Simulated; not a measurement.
# BaTiO3 (Pm-3m): bands and screening cutoff converge together

Can the band sum of G0W0 be converged at a fixed screening cutoff? A test on BaTiO3 (Pm-3m).

Program: an electronic-structure code. Level of theory: G0W0 on PBE, plane waves, PAW; PAW set soft_1. Results are calculated unless marked as measured.

Most raw output is cut from this account.

### 1. The starting structure

Symmetry: Pm-3m, No. 221, cubic system. The conventional cell has a = 4.006 Å, b = 4.006 Å, c = 4.006 Å, α = 90.00°, β = 90.00°, γ = 90.00°. Nearest to Ba lie 12 O at 2.83 Å. Nearest to Ti lie 6 O at 2.00 Å. Nearest to O lie 2 Ti at 2.00 Å and 4 Ba at 2.83 Å. Farther neighbours and most contacts between anions are not listed.

The cell and positions come from the Crystallography Open Database and are kept as given unless a step says otherwise. Spin-orbit coupling is left out unless a step names it.

### 2. 51 empty bands, screening to 50 eV

Now the one-shot GW correction: screening in the RPA, then the self-energy of the levels asked for. This step takes PAW set soft_1 files.

input.yaml reads:

```yaml
crystal:
  lattice:
    - [4.006, 0.0, 0.0]
    - [0.0, 4.006, 0.0]
    - [0.0, 0.0, 4.006]
  atoms:
    - { symbol: Ba, position: [0.5, 0.5, 0.5] }
    - { symbol: Ti, position: [0.0, 0.0, 0.0] }
    - { symbol: O, position: [0.5, 0.0, 0.0] }
    - { symbol: O, position: [0.0, 0.5, 0.0] }
    - { symbol: O, position: [0.0, 0.0, 0.5] }
kpoints:
  mp_grid: { grid: [4, 4, 4] }
hamiltonian:
  xc: pbe
  pseudopotentials: { kind: paw, paw: { folder: soft_1 } }
scf:
  occupations: { method: fixed }
gw:
  n_empty_bands: 51
  ecut_chi: 50
  qp_bands: [v2, c2]
  qp_kpoints: band_edges
  screening: { model: contour_deformation }
```

Launch:

```sh
> dft run input.yaml --threads 2 --pin off --max-ram 73728MiB --backend cuda --events-out ev --progress --plain --runs-dir out --devices 1 --max-vram 13GiB
```

Wall time 6.7 s (1 × NVIDIA H100 80GB HBM3 (shared by 6 runs) with 2 threads of AMD EPYC 7R13 (Zen 3), shared host); peak memory 1 GiB; 5.4 s of CPU time.

Numbers from this step:

```yaml
bands_summed: 71
rpa_eps_infinity_on_this_mesh_eigenvalues: 7.102, 7.102, 7.102
plane_waves_in_the_screening_matrix: 57
q_points_in_the_mesh: 64
g0w0_gap_on_the_mesh: 3.380 eV
k_of_the_valence_top: -0.5, -0.5, -0.5
k_of_the_conduction_bottom: 0, 0, 0
starting_gap_on_the_mesh: 1.791 eV
z_at_the_valence_top: 0.7182
z_at_the_conduction_bottom: 0.7340
least_direct_g0w0_gap_on_the_computed_points: 3.439 eV
```

The gap on the mesh goes from 1.79 eV to 3.38 eV, a correction of +1.59 eV. Between the two edge states, bare exchange in place of the xc potential would open the gap by 12.73 eV, and correlation takes back 11.14 eV.

### 3. 268 empty bands, screening to 50 eV

input.yaml, as its differences from that of step 2:

```diff
@@ -19,3 +19,3 @@
 gw:
-  n_empty_bands: 51
+  n_empty_bands: 268
   ecut_chi: 50
```

Elapsed: 9.2 s, on 1 × NVIDIA H100 80GB HBM3 (shared by 6 runs) with 2 threads; peak memory 1.2 GiB; 6.9 s of CPU time.

Numbers from this step:

- bands summed: 288
- RPA ε∞ on this mesh (eigenvalues): 7.118, 7.118, 7.118
- plane waves in the screening matrix: 57
- G0W0 gap on the mesh: 3.286 eV
- k of the valence top: -0.5, -0.5, -0.5
- k of the conduction bottom: 0, 0, 0
- starting gap on the mesh: 1.791 eV
- least direct G0W0 gap on the computed points: 3.365 eV

Against the run with 4×4×4 mesh, 51 empty bands, screening to 50 eV, PAW set soft_1 files, the gap moves by −0.09 eV.

### 4. 145 empty bands, screening to 100 eV

Bands and screening cutoff are moved together, since each hides the error of the other.

input.yaml, as its differences from that of step 3:

```diff
@@ -19,4 +19,4 @@
 gw:
-  n_empty_bands: 268
-  ecut_chi: 50
+  n_empty_bands: 145
+  ecut_chi: 100
   qp_bands: [v2, c2]
```

Run time: 11 s. Hardware: 1 × NVIDIA H100 80GB HBM3 (shared by 6 runs) with 2 threads; peak memory 1.1 GiB; 11 s of CPU time.

The G0W0 gap on the mesh is 3.153 eV.

### 5. 758 empty bands, screening to 100 eV

input.yaml, as its differences from that of step 4:

```diff
@@ -19,3 +19,3 @@
 gw:
-  n_empty_bands: 145
+  n_empty_bands: 758
   ecut_chi: 100
```

It took 12 s on 1 × NVIDIA H100 80GB HBM3 (shared by 6 runs) with 2 threads; peak memory 1.6 GiB.

The G0W0 gap on the mesh is 3.113 eV.

### 6. 51 empty bands, screening to 150 eV

input.yaml, as its differences from that of step 5:

```diff
@@ -19,4 +19,4 @@
 gw:
-  n_empty_bands: 758
-  ecut_chi: 100
+  n_empty_bands: 51
+  ecut_chi: 150
   qp_bands: [v2, c2]
```

Elapsed: 6.7 s, on 1 × NVIDIA H100 80GB HBM3 (shared by 6 runs) with 2 threads; peak memory 1.1 GiB; 6.2 s of CPU time.

The G0W0 gap on the mesh is 3.217 eV.

### 7. 268 empty bands, screening to 150 eV

input.yaml, as its differences from that of step 6:

```diff
@@ -19,3 +19,3 @@
 gw:
-  n_empty_bands: 51
+  n_empty_bands: 268
   ecut_chi: 150
```

Wall time 12 s (1 × NVIDIA H100 80GB HBM3 (shared by 6 runs) with 2 threads); peak memory 1.2 GiB.

The G0W0 gap on the mesh is 3.155 eV.

### 8. 476 empty bands, screening to 220 eV

input.yaml, as its differences from that of step 7:

```diff
@@ -19,4 +19,4 @@
 gw:
-  n_empty_bands: 268
-  ecut_chi: 150
+  n_empty_bands: 476
+  ecut_chi: 220
   qp_bands: [v2, c2]
```

The job ended after 24 s (1 × NVIDIA H100 80GB HBM3 (shared by 6 runs) with 2 threads; peak memory 1.5 GiB).

The G0W0 gap on the mesh is 3.194 eV.

### 9. 145 empty bands, screening to 300 eV

input.yaml, as its differences from that of step 8:

```diff
@@ -19,4 +19,4 @@
 gw:
-  n_empty_bands: 476
-  ecut_chi: 220
+  n_empty_bands: 145
+  ecut_chi: 300
   qp_bands: [v2, c2]
```

Wall time 8.2 s (1 × NVIDIA H100 80GB HBM3 (shared by 6 runs) with 2 threads); peak memory 1.9 GiB.

The G0W0 gap on the mesh is 3.164 eV.

### 10. 758 empty bands, screening to 300 eV

input.yaml, as its differences from that of step 9:

```diff
@@ -19,3 +19,3 @@
 gw:
-  n_empty_bands: 145
+  n_empty_bands: 758
   ecut_chi: 300
```

It took 23 s on 1 × NVIDIA H100 80GB HBM3 (shared by 6 runs) with 2 threads; peak memory 2.1 GiB; 32 s of CPU time.

The G0W0 gap on the mesh is 3.219 eV.

### 11. The grid

Start PBE, 4×4×4 mesh. Times are wall times on 1 × NVIDIA H100 80GB HBM3 (shared by 6 runs) with 2 threads of AMD EPYC 7R13 (Zen 3), shared host, good to a factor of about two.

```csv
cutoff (eV),plane waves at q = 0,bands summed,gap (eV),Σc valence (eV),Σc conduction (eV),time
50,57,71,3.380,5.18,-5.96,6.7 s
50,57,288,3.286,4.93,-6.30,9.2 s
100,147,165,3.153,4.95,-6.42,11 s
100,147,778,3.113,4.78,-6.63,12 s
150,257,71,3.217,5.33,-5.98,6.7 s
150,257,288,3.155,4.77,-6.60,12 s
220,461,496,3.194,4.61,-6.71,24 s
300,751,165,3.164,4.95,-6.40,8.2 s
300,751,778,3.219,4.53,-6.77,23 s
```

### 12. Summary of results

```yaml
71_bands_50_ev: 3.380 eV
288_bands_50_ev: 3.286 eV
165_bands_100_ev: 3.153 eV
778_bands_100_ev: 3.113 eV
71_bands_150_ev: 3.217 eV
288_bands_150_ev: 3.155 eV
496_bands_220_ev: 3.194 eV
165_bands_300_ev: 3.164 eV
778_bands_300_ev: 3.219 eV
estimated_limit_along_the_diagonal: 3.26 eV
mesh_and_start: 4×4×4, PBE
```

At 50 eV, going from 71 to 288 bands moves the gap by −0.09 eV. At 100 eV, going from 165 to 778 bands moves the gap by −0.04 eV. At 150 eV, going from 71 to 288 bands moves the gap by −0.06 eV. At 300 eV, going from 165 to 778 bands moves the gap by +0.05 eV. At 71 bands, raising the cutoff from 50 to 150 eV moves it by −0.16 eV. At 288 bands, raising the cutoff from 50 to 150 eV moves it by −0.13 eV. At 165 bands, raising the cutoff from 100 to 300 eV moves it by +0.01 eV. At 778 bands, raising the cutoff from 100 to 300 eV moves it by +0.11 eV. Along the diagonal, where both rise together, the two highest rungs point to 3.26 eV. Gaps are over the mesh's points; an edge off the mesh would be missed. A low cutoff hides what high bands add, so a band series at one cutoff can look settled before the gap is. The 4×4×4 mesh is coarse for this cell (its supercell is 16 Å along the shortest edge). The RPA ε∞ on it, from the PBE start, is 6.99; such meshes misread the long-range screening, most where the gap is narrow. This is the ideal cubic cell; many perovskites, halides above all, are cubic only on average, and local tilts or off-centring can widen the gap. The many-body steps are scalar-relativistic: spin-orbit coupling is not in them.

[Paths, hosts, dates, memory and timing lines, banners, echoed tables and standing remarks are left out of the program output.]

[Logs are printed without paths, hosts, clocks, repeated set-up lines and the standing remarks that a program may print on its own settings, such as how far it seeks lower states.]

[Runs of the session that timed out or met a known fault of the program may be left out.]

[Cells called generated may have been cut or substituted from an entry of the Crystallography Open Database or the Materials Project.]

[Hosts, paths, dates, database ids (printed as entryN), source tags and the programs' standing remarks are cut or masked in the printed files.]
